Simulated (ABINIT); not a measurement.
# CaF2 (Fluorite): G0W0 with ABINIT, start to end, part 2 of 3

Aim: the G0W0 gap of CaF2 (Fluorite) on PBE, step by step.

ABINIT 10.8.3; PBE and many-body steps on it, plane waves. Known limits of the many-body steps: not at the basis limit.

So far. Step 2 (Ground state): The gap is indirect, with the least direct gap 0.25 eV higher.

## Step 3: Bands along the symmetry lines

Level of this step: DFT, PBE, plane waves, norm-conserving pseudopotentials (ABINIT).

Levels along a band path, at the cheap level, show where the edges lie and whether the meshes to come will hold them.

File run.abi:

```
acell 3*1.0 Angstrom
rprim 
  0.000000000000 2.731000000000 2.731000000000
  2.731000000000 0.000000000000 2.731000000000
  2.731000000000 2.731000000000 -0.000000000000
ntypat 2
znucl 20 9
natom 3
typat 1 2 2
xred 
  0.000000000000 0.000000000000 0.000000000000
  0.250000000000 0.250000000000 0.250000000000
  0.750000000000 0.750000000000 0.750000000000
pp_dirpath "pseudos"
pseudos "Ca.upf, F.upf"
ecut 36
iscf -2
irdden 1
kptopt 0
nkpt 50
kpt 
  0.00000000 0.00000000 0.00000000
  0.06250000 0.00000000 0.06250000
  0.12500000 0.00000000 0.12500000
  0.18750000 0.00000000 0.18750000
  0.25000000 0.00000000 0.25000000
  0.31250000 0.00000000 0.31250000
  0.37500000 0.00000000 0.37500000
  0.43750000 0.00000000 0.43750000
  0.50000000 0.00000000 0.50000000
  0.51562500 0.03125000 0.51562500
  0.53125000 0.06250000 0.53125000
  0.54687500 0.09375000 0.54687500
  0.56250000 0.12500000 0.56250000
  0.57812500 0.15625000 0.57812500
  0.59375000 0.18750000 0.59375000
  0.60937500 0.21875000 0.60937500
  0.62500000 0.25000000 0.62500000
  0.37500000 0.37500000 0.75000000
  0.32812500 0.32812500 0.65625000
  0.28125000 0.28125000 0.56250000
  0.23437500 0.23437500 0.46875000
  0.18750000 0.18750000 0.37500000
  0.14062500 0.14062500 0.28125000
  0.09375000 0.09375000 0.18750000
  0.04687500 0.04687500 0.09375000
  0.00000000 0.00000000 0.00000000
  0.06250000 0.06250000 0.06250000
  0.12500000 0.12500000 0.12500000
  0.18750000 0.18750000 0.18750000
  0.25000000 0.25000000 0.25000000
  0.31250000 0.31250000 0.31250000
  0.37500000 0.37500000 0.37500000
  0.43750000 0.43750000 0.43750000
  0.50000000 0.50000000 0.50000000
  0.50000000 0.46875000 0.53125000
  0.50000000 0.43750000 0.56250000
  0.50000000 0.40625000 0.59375000
  0.50000000 0.37500000 0.62500000
  0.50000000 0.34375000 0.65625000
  0.50000000 0.31250000 0.68750000
  0.50000000 0.28125000 0.71875000
  0.50000000 0.25000000 0.75000000
  0.50000000 0.21875000 0.71875000
  0.50000000 0.18750000 0.68750000
  0.50000000 0.15625000 0.65625000
  0.50000000 0.12500000 0.62500000
  0.50000000 0.09375000 0.59375000
  0.50000000 0.06250000 0.56250000
  0.50000000 0.03125000 0.53125000
  0.50000000 0.00000000 0.50000000
istwfk *1
nband 19
nbdbuf 2
tolwfr 1e-08
nstep 40
prtwf 0
prtvol 0
indata_prefix "in"
outdata_prefix "out"
tmpdata_prefix "tmp"
```

Command:

```
$ OMP_NUM_THREADS=1 mpirun -n 4 abinit run.abi > log
```

Numbers of over 12 decimals in the logs are rounded to 6 here.

What it wrote:

```text
.Version 10.8.3 of ABINIT. v10.8.2 released Aug 2026.

 Symmetries : space group Fm -3 m (#225); Bravais cF (face-center cubic)
[... echo of the input left out ...]
== DATASET  1 ==================================================================
-   mpi_nproc: 4, omp_nthreads: 1 (-1 if OMP is not activated)

--- !DatasetInfo
iteration_state: {dtset: 1, }
dimensions: {natom: 3, nkpt: 50, mband: 19, nsppol: 1, nspinor: 1, nspden: 1, mpw: 2874, }
cutoff_energies: {ecut:  36.0, pawecutdg:  -1.0, }
electrons: {nelect:   2.40000000E+01, charge:   0.00000000E+00, occopt:   1.00000000E+00, tsmear:   1.00000000E-02, }

 Real(R)+Recip(G) space primitive vectors, cartesian coordinates (Bohr,Bohr^-1):
 R(1)=  0.0000000  5.1608420  5.1608420  G(1)= -0.0968834  0.0968834  0.0968834
 R(2)=  5.1608420  0.0000000  5.1608420  G(2)=  0.0968834 -0.0968834  0.0968834
 R(3)=  5.1608420  5.1608420  0.0000000  G(3)=  0.0968834  0.0968834 -0.0968834
 Unit cell volume ucvol=  2.7491073E+02 bohr^3
 Angles (23,13,12)=  6.00000000E+01  6.00000000E+01  6.00000000E+01 degrees

 getcut: wavevector=  0.0000  0.0000  0.0000  ngfft=  40  40  40
         ecut(hartree)=     36.000   => boxcut(ratio)=   2.02912

--- Pseudopotential description ------------------------------------------------
- Ca Generated using ONCVPSP code by D. R. Hamann
- 20.00000  10.00000  171031                  znucl, zion, pspdat
12 -101130 2 -1 1766                          pspcod,pspxc,lmax,lloc,mmax
     nproj     2     2     2
  pspatm : epsatm=   12.33471919
         --- l  ekb(1:nproj) -->
             0   10.063789    0.972391
             1    3.049878    0.471799
             2   -3.406671   -1.078890
 pspatm: atomic psp has been read  and splines computed

- F Generated using ONCVPSP code by D. R. Hamann
-  9.00000   7.00000  171031                  znucl, zion, pspdat
12 -101130 2 -1 832                           pspcod,pspxc,lmax,lloc,mmax
     nproj     2     2     1
  pspatm : epsatm=    4.87625608
         --- l  ekb(1:nproj) -->
[...]
2   -2.441503
 pspatm: atomic psp has been read  and splines computed

--------------------------------------------------------------------------------

================================================================================
 prteigrs : about to open file out_EIG
 Non-SCF case, kpt    1 (  0.00000  0.00000  0.00000), residuals and eigenvalues=
  1.90E-09  6.74E-09  7.42E-09  1.22E-09  2.24E-09  4.17E-09  2.64E-09  3.02E-09
  2.39E-09  3.12E-09  6.04E-09  6.53E-09  9.95E-10  5.94E-09  8.03E-09  9.79E-09
[...]
-1.2797E+00 -6.8522E-01 -6.5691E-01 -5.7890E-01 -5.7890E-01 -5.7890E-01
 -3.2367E-02 -3.2367E-02 -3.2367E-02  3.5160E-02  3.5160E-02  3.5160E-02
  3.1390E-01  3.8217E-01  3.8217E-01  4.5720E-01  4.5720E-01  4.5720E-01
  6.6866E-01
 Non-SCF case, kpt    2 (  0.06250  0.00000  0.06250), residuals and eigenvalues=
  7.73E-09  6.58E-09  4.58E-09  1.60E-09  7.62E-09  2.50E-09  1.93E-09  3.07E-09
[...]
6.6486E-01
 Non-SCF case, kpt    3 (  0.12500  0.00000  0.12500), residuals and eigenvalues=
[...]
6.5618E-01
[...]
Non-SCF case, kpt   49 (  0.50000  0.03125  0.53125), residuals and eigenvalues=
[...]
5.8984E-01
 Non-SCF case, kpt   50 (  0.50000  0.00000  0.50000), residuals and eigenvalues=
[...]
-5.4144E-02 -1.5724E-02 -1.5724E-02  3.1282E-02  3.1282E-02  4.4449E-02
  3.4376E-01  3.9508E-01  4.1553E-01  4.4421E-01  4.4421E-01  5.3467E-01
  5.9030E-01

--- !ResultsGS
iteration_state: {dtset: 1, }
comment   : Summary of ground state results
lattice_vectors:
- [  0.0000000,   5.1608420,   5.1608420, ]
- [  5.1608420,   0.0000000,   5.1608420, ]
- [  5.1608420,   5.1608420,  -0.0000000, ]
lattice_lengths: [   7.29853,    7.29853,    7.29853, ]
lattice_angles: [ 60.000,  60.000,  60.000, ] # degrees, (23, 13, 12)
lattice_volume:   2.7491073E+02
convergence: {deltae:  0.000E+00, res2:  0.000E+00, residm:  9.965E-09, diffor:  0.000E+00, }
etotal    :  -8.82847361E+01
entropy   :   0.00000000E+00
fermie    :   4.44485800E-02
cartesian_stress_tensor: null
pressure_GPa: null
xred      :
- [  0.0000E+00,   0.0000E+00,   0.0000E+00, Ca]
- [  2.5000E-01,   2.5000E-01,   2.5000E-01,  F]
- [  7.5000E-01,   7.5000E-01,   7.5000E-01,  F]
cartesian_forces: null
force_length_stats: {min: null, max: null, mean: null, }

 Integrated electronic density in atomic spheres:
 ------------------------------------------------
 Atom  Sphere_radius  Integrated_density
[...]
================================================================================

 ----iterations are completed or convergence reached----

 Mean square residual over all n,k,spin=   51.124E-10; max=  99.648E-10
 reduced coordinates (array xred) for    3 atoms
[...]
cartesian coordinates (angstrom) at end:
    1      0.000000     0.000000     0.000000
    2      1.365500     1.365500     1.365500
    3      4.096500     4.096500     4.096500
 length scales=  1.889726125908  1.889726125908  1.889726125908 bohr
              =  1.000000000000  1.000000000000  1.000000000000 angstroms
 prteigrs : about to open file out_EIG
 Eigenvalues (hartree) for nkpt=  50  k points:
 kpt#   1, nband= 19, wtk=  1.00000, kpt=  0.0000  0.0000  0.0000 (reduced coord)
[...]
kpt#   2, nband= 19, wtk=  1.00000, kpt=  0.0625  0.0000  0.0625 (reduced coord)
[...]
kpt#   3, nband= 19, wtk=  1.00000, kpt=  0.1250  0.0000  0.1250 (reduced coord)
[...]
kpt#  49, nband= 19, wtk=  1.00000, kpt=  0.5000  0.0313  0.5313 (reduced coord)
[...]
0.44424    0.53686    0.58984
 kpt#  50, nband= 19, wtk=  1.00000, kpt=  0.5000  0.0000  0.5000 (reduced coord)
  -1.27807   -0.69775   -0.66805   -0.58268   -0.58268   -0.55409   -0.05414   -0.01572
  -0.01572    0.03128    0.03128    0.04445    0.34376    0.39508    0.41553    0.44421
   0.44421    0.53467    0.59030

== END DATASET(S) ==============================================================
================================================================================

 -outvars: echo values of variables after computation  --------
            nband          19
             nkpt          50
          spgroup         225
 [... the other variables as echoed above ...]

 Calculation completed.
```

Run time: 11 s. Hardware: 4 MPI ranks of Arm Neoverse V2, shared host; peak memory 0.28 GiB; 43 s of CPU time.

This step gave:

| Item | Value |
| --- | --- |
| gap | 7.332 eV |
| k of the valence top | 0.5, 0, 0.5 |
| k of the conduction bottom | 0, 0, 0 |
| least direct gap | 7.585 eV |

The gap is 7.332 eV, as in the run before at this level.

Electronic bands along the path, in eV, zero at the top of the highest filled band:

| point | band 9 | band 10 | band 11 | band 12 | band 13 | band 14 | band 15 | band 16 |
| --- | --- | --- | --- | --- | --- | --- | --- | --- |
| Γ | -2.09 | -0.25 | -0.25 | -0.25 | 7.33 | 9.19 | 9.19 | 11.23 |
| halfway | -1.60 | -1.13 | -0.25 | -0.25 | 8.63 | 9.51 | 9.61 | 10.51 |
| X | -1.64 | -0.36 | -0.36 | 0.00 | 8.14 | 9.54 | 10.10 | 10.88 |
| halfway | -1.60 | -0.43 | -0.38 | -0.02 | 8.22 | 9.59 | 10.02 | 10.67 |
| U | -1.49 | -0.64 | -0.44 | -0.10 | 8.40 | 9.73 | 9.83 | 10.36 |
| jump to K | -1.49 | -0.64 | -0.44 | -0.10 | 8.40 | 9.73 | 9.83 | 10.36 |
| halfway | -1.33 | -1.17 | -0.80 | -0.22 | 8.82 | 9.29 | 9.58 | 10.57 |
| Γ | -2.09 | -0.25 | -0.25 | -0.25 | 7.33 | 9.19 | 9.19 | 11.23 |
| halfway | -1.67 | -0.81 | -0.50 | -0.50 | 8.63 | 9.30 | 9.30 | 10.85 |
| L | -1.28 | -1.23 | -0.83 | -0.83 | 9.40 | 9.40 | 9.77 | 10.77 |
| halfway | -1.26 | -0.96 | -0.49 | -0.42 | 8.75 | 9.58 | 9.88 | 10.33 |
| W | -1.03 | -1.03 | -0.27 | -0.09 | 8.47 | 9.76 | 9.95 | 9.95 |
| halfway | -1.47 | -0.56 | -0.32 | -0.04 | 8.29 | 9.64 | 9.95 | 10.48 |
| X | -1.64 | -0.36 | -0.36 | 0.00 | 8.14 | 9.54 | 10.10 | 10.88 |

## Step 4: Empty states on the mesh, 6×6×6 mesh, 98 bands

The sums over transitions need many empty states on a uniform mesh; this step solves for them.

File run.abi:

```
acell 3*1.0 Angstrom
rprim 
  0.000000000000 2.731000000000 2.731000000000
  2.731000000000 0.000000000000 2.731000000000
  2.731000000000 2.731000000000 -0.000000000000
ntypat 2
znucl 20 9
natom 3
typat 1 2 2
xred 
  0.000000000000 0.000000000000 0.000000000000
  0.250000000000 0.250000000000 0.250000000000
  0.750000000000 0.750000000000 0.750000000000
pp_dirpath "pseudos"
pseudos "Ca.upf, F.upf"
ecut 36
ngkpt 6 6 6
nshiftk 1
shiftk 0 0 0
kptopt 1
chksymbreak 0
irdden 1
istwfk *1
nband 98
prtvol 0
optdriver 6
gwr_task "HDIAGO"
paral_kgb 0
occopt 1
indata_prefix "in"
outdata_prefix "out"
tmpdata_prefix "tmp"
```

What it wrote:

```text
[banner, memory and clock lines left out]
.Version 10.8.3 of ABINIT. v10.8.2 released Aug 2026.

 Symmetries : space group Fm -3 m (#225); Bravais cF (face-center cubic)
[... echo of the input left out ...]
== DATASET  1 ==================================================================
-   mpi_nproc: 4, omp_nthreads: 1 (-1 if OMP is not activated)

--- !DatasetInfo
iteration_state: {dtset: 1, }
dimensions: {natom: 3, nkpt: 16, mband: 98, nsppol: 1, nspinor: 1, nspden: 1, mpw: 2874, }
cutoff_energies: {ecut:  36.0, pawecutdg:  -1.0, }
electrons: {nelect:   2.40000000E+01, charge:   0.00000000E+00, occopt:   1.00000000E+00, tsmear:   1.00000000E-02, }

.Using double precision arithmetic; gwpc =  8

- Reading GS density from: in_DEN

--- Pseudopotential description ------------------------------------------------
- Ca Generated using ONCVPSP code by D. R. Hamann
- 20.00000  10.00000  171031                  znucl, zion, pspdat
12 -101130 2 -1 1766                          pspcod,pspxc,lmax,lloc,mmax
     nproj     2     2     2
  pspatm : epsatm=   12.33471919
         --- l  ekb(1:nproj) -->
             0   10.063789    0.972391
             1    3.049878    0.471799
             2   -3.406671   -1.078890
 pspatm: atomic psp has been read  and splines computed

- F Generated using ONCVPSP code by D. R. Hamann
-  9.00000   7.00000  171031                  znucl, zion, pspdat
12 -101130 2 -1 832                           pspcod,pspxc,lmax,lloc,mmax
     nproj     2     2     1
  pspatm : epsatm=    4.87625608
         --- l  ekb(1:nproj) -->
             0    6.519403    1.070094
             1   -3.955629   -1.291931
             2   -2.441503
 pspatm: atomic psp has been read  and splines computed

   5.30093553E+02                                ecore*ucvol(ha*bohr**3)

 Total charge density [el/Bohr^3]
)     Maximum=    1.4530E+00  at reduced coord.    0.7500    0.7750    0.8000
)     Minimum=    9.0567E-04  at reduced coord.    0.5000    0.5000    0.5000
   Integrated=    2.4000E+01

 === KS gaps after direct diagonalization ===
 Indirect band gap semiconductor
 Fundamental gap:     7.332 (eV)
   VBM:     1.210 (eV) at k: [ 5.0000E-01,  5.0000E-01,  0.0000E+00]
   CBM:     8.542 (eV) at k: [ 0.0000E+00,  0.0000E+00,  0.0000E+00]
 Direct gap:         7.585 (eV) at k: [ 0.0000E+00,  0.0000E+00,  0.0000E+00]

== END DATASET(S) ==============================================================

 -outvars: echo values of variables after computation  --------
           etotal      0.0000000000E+00
            nband          98
             nkpt          16
          spgroup         225
 [... the other variables as echoed above ...]

 Calculation completed.
```

Run time: 61 s. Hardware: 4 MPI ranks; peak memory 2 GiB; 4.1 min of CPU time.

Numbers from this step:

```
gap                                                           : 7.332 eV
k of the valence top                                          : 0.5, 0.5, 0
k of the conduction bottom                                    : 0, 0, 0
least direct gap                                              : 7.585 eV
k points computed                                             : 16
lowest point of the top converged band, above the valence top : 82.1210 eV
```

On this mesh the gap is 7.332 eV.

## Step 5: Screening, 6×6×6 mesh, 90 bands, screening to 149.7 eV

The RPA dielectric matrix is built and inverted for each q.

This step: RPA screening on PBE, plane waves, norm-conserving pseudopotentials.

Changes to run.abi since step 4:

```diff
@@ -21,10 +21,11 @@
 chksymbreak 0
-irdden 1
 istwfk *1
-nband 98
-prtvol 0
-optdriver 6
-gwr_task "HDIAGO"
-paral_kgb 0
 occopt 1
+irdwfk 1
+optdriver 3
+nband 90
+ecuteps 5.5
+inclvkb 2
+awtr 1
+symchi 1
 indata_prefix "in"
```

What it wrote:

```text
.Version 10.8.3 of ABINIT. v10.8.2 released Aug 2026.

 Symmetries : space group Fm -3 m (#225); Bravais cF (face-center cubic)
[... echo of the input left out ...]
== DATASET  1 ==================================================================
-   mpi_nproc: 4, omp_nthreads: 1 (-1 if OMP is not activated)

--- !DatasetInfo
iteration_state: {dtset: 1, }
dimensions: {natom: 3, nkpt: 16, mband: 90, nsppol: 1, nspinor: 1, nspden: 1, mpw: 2874, }
cutoff_energies: {ecut:  36.0, pawecutdg:  -1.0, }
electrons: {nelect:   2.40000000E+01, charge:   0.00000000E+00, occopt:   1.00000000E+00, tsmear:   1.00000000E-02, }

 SCREENING: Calculation of the susceptibility and dielectric matrices

 Based on a program developped by R.W. Godby, V. Olevano, G. Onida, and L. Reining.
 Incorporated in ABINIT by V. Olevano, G.-M. Rignanese, and M. Torrent.
.Using double precision arithmetic ; gwpc =  8

[... cell and pseudopotentials left out ...]
--------------------------------------------------------------------------------

 ==== K-mesh for the wavefunctions ====
 Number of points in the irreducible wedge :    16
[... list of points left out ...]
 Together with 48 symmetry operations and time-reversal symmetry
 yields   216 points in the full Brillouin Zone.

 ==== Q-mesh for the screening function ====
 Number of points in the irreducible wedge :    16
[... list of points left out ...]
 Together with 48 symmetry operations and time-reversal symmetry
 yields   216 points in the full Brillouin Zone.

 setmesh: FFT mesh size selected  =    27x   27x   27
          total number of points  =        19683

 vcoul_init : cutoff-mode = AUXILIARY_FUNCTION
 q-points for optical limit:   1
     1)      0.000010    0.000020    0.000030

- screening: taking advantage of time-reversal symmetry
- Maximum band index for partially occupied states nbvw = 12
- Remaining bands to be divided among processors   nbcw = 78
- Number of bands treated by each node ~19

 Number of electrons calculated from density =   24.0000; Expected =   24.0000
 average of density, n =  0.087301
 r_s =    1.3984
 omega_plasma =   28.5013 [eV]

 calculating chi0 at frequencies [eV] :
  1    0.000000E+00    0.000000E+00
  2    0.000000E+00    2.850135E+01

--------------------------------------------------------------------------------
  q-point number  1        q = ( 0.000000, 0.000000, 0.000000) [r.l.u.]
--------------------------------------------------------------------------------
[... chi0 elements left out ...]
 For q-point:  0.000010 0.000020 0.000030
  dielectric constant =   2.1807
  dielectric constant without local fields =   2.3594

  Average fulfillment of the sum rule on Im[epsilon] for q-point    1 :     58.74  [%]
[... wings left out ...]
  q-point number  2        q = ( 0.166667, 0.000000, 0.000000) [r.l.u.]
--------------------------------------------------------------------------------
[... chi0 elements left out ...]
  Average fulfillment of the sum rule on Im[epsilon] for q-point    2 :     73.09  [%]

 [... 14 further q-points ...]
```

Wall time 96 s (4 MPI ranks); peak memory 1.1 GiB; 6.4 min of CPU time.

Numbers from this step:

* ε∞ with local fields, on this mesh, along the program's q direction: 2.181
* the same without local fields: 2.359
* plasma frequency: 28.50 eV
* plane waves in the screening matrix: 169

Local fields lower ε∞ by 8 %.

[end of part 2 of 3]

[Paths, hosts, dates, memory and timing lines, banners, echoed tables and standing remarks are left out of the program output.]

[Logs are printed without paths, hosts, clocks, repeated set-up lines and the standing remarks that a program may print on its own settings, such as how far it seeks lower states.]

[Runs of the session that timed out or met a known fault of the program may be left out.]

[Hosts, paths, dates, database ids (printed as entryN), source tags and the programs' standing remarks are cut or masked in the printed files.]

[G0W0 gaps are taken among the corrected bands and points alone; a level outside them can change the order at an edge.]

[Where the unnamed code stands beside ABINIT at settings called matched, ABINIT's density can come from a denser mesh and the files from another edition; pairs whose starting gaps differed by over 0.03 eV were left out, so agreement reads better than it is.]
